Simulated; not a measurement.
Entries from a set of simulations; values are calculated unless marked as measured.

```
Which settings matter for the resistivity of Fe (Im-3m)
1.0
    -1.41575    1.41575    1.41575
     1.41575   -1.41575    1.41575
     1.41575    1.41575   -1.41575
Fe
1
Direct
  0.00000 0.00000 0.00000
# method: DFT PBE, scalar-relativistic, plane waves, PAW
# program: unnamed code
# settings of one run: cutoff 420 eV, 15×15×15 k-mesh, Gaussian occupations, smearing width 0.15 eV, collinear spin, 16×16×16 scattering mesh, 3×3×3 q-mesh, starting moments 2.44 μB
# cost: 16 runs, 16 min in all on 4 threads of Arm Neoverse V2, shared host (the runs of this entry)
# notes: The run is spin-polarised, with a total moment of 2.18 μB a cell (absolute 2.29). Spin-disorder or residual scattering, left out here, can add to the phonon part. The Sommerfeld coefficient follows from γ = (π²/3) k_B² N(E_F)(1 + λ) with both spins counted, 3.17 with the factor and 2.35 without (mJ/(mol K²), run with k mesh 15×15×15). In the run quoted no mode is imaginary at the wavevectors of the 3×3×3 mesh; another run of the session found or stopped at an imaginary mode. Only scattering by harmonic phonons counts; impurities, grain boundaries, magnons and spin disorder and thermal expansion are left out. [rest of the remark cut]
# run: PBE, q 3×3×3, k 15×15×15, scattering 16×16×16 (k mesh 15×15×15)
# coupling constant λ: spin up: 0.393; spin down: 0.210
# log mean phonon energy ħω_log: spin up: 23.0 meV; spin down: 26.5 meV
# states at the Fermi level: spin up: 0.757 states/eV/spin/cell; spin down: 0.239 states/eV/spin/cell
# resistivity at 300 K: 7.08 μΩ cm
# Drude plasma energy: spin up: 5.58 eV; spin down: 3.67 eV
# resistivity times mean free path: 5.52 × 10⁻¹⁶ Ω m²
# change between its two finest scattering meshes: λ 39 %, resistivity at 300 K 3 %
# time of that run: 1.8 min
```

[Logs are printed without paths, hosts, clocks, repeated set-up lines and the standing remarks that a program may print on its own settings, such as how far it seeks lower states.]

[Hosts, paths, dates, database ids (printed as entryN), source tags and the programs' standing remarks are cut or masked in the printed files.]
